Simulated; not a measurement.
Computed results, one entry a study.

```xyz
2
Lattice="0.000 1.954 1.954 1.954 0.000 1.954 1.954 1.954 0.000" Properties=species:S:1:pos:R:3 pbc="T T T" subject="LiF (Griceite, Fm-3m): from the cell to its phonons" method="DFT LDA, scalar-relativistic, plane waves, PAW" program="unnamed code" settings_of_one_run="cutoff 420 eV, 12×12×12 k-mesh, 4×4×4 q-mesh, fixed occupations" cost="6 runs, 52 s in all on 4 threads of Arm Neoverse V1, shared host (the runs of this entry)" notes="With the macroscopic field of the longitudinal modes the top of the zone-centre spectrum lies at 668 cm⁻¹, against 339 cm⁻¹ without it. These are harmonic frequencies at zero temperature: anharmonic shifts, linewidths and thermal expansion are left out." space_group_after_relaxation_within_0p01_a="Fm-3m" volume_per_atom="7.47 Å³" gap_on_the_k_mesh="9.70 eV" highest_optical_mode_at_the_zone_centre_no_lo_to_term="339 cm⁻¹" top_of_the_zone_centre_spectrum_with_the_field="668 cm⁻¹" lowest_optical_zone_centre_mode="339 cm⁻¹" mean_high_frequency_dielectric_constant="2.12" mean_static_dielectric_constant="8.22" largest_born_charge_third_of_the_trace="1.04 e" lowest_mode_on_the_q_mesh_acoustic_modes_at_gamma_apart="154 cm⁻¹" highest_frequency_on_the_path_or_at_a_solved_wavevector="668 cm⁻¹" zero_point_energy_per_atom="64.6 meV" heat_capacity_at_300_k="19.7 J/(mol atoms K)" vibrational_entropy_at_300_k="16.5 J/(mol atoms K)" debye_temperature_second_moment="679 K" imaginary_modes_on_the_4x4x4_q_mesh="none"
Li    0.000    0.000    0.000
F     1.954    1.954    1.954
```

[Logs are printed without paths, hosts, clocks, repeated set-up lines and the standing remarks that a program may print on its own settings, such as how far it seeks lower states.]

[Hosts, paths, dates, database ids (printed as entryN), source tags and the programs' standing remarks are cut or masked in the printed files.]
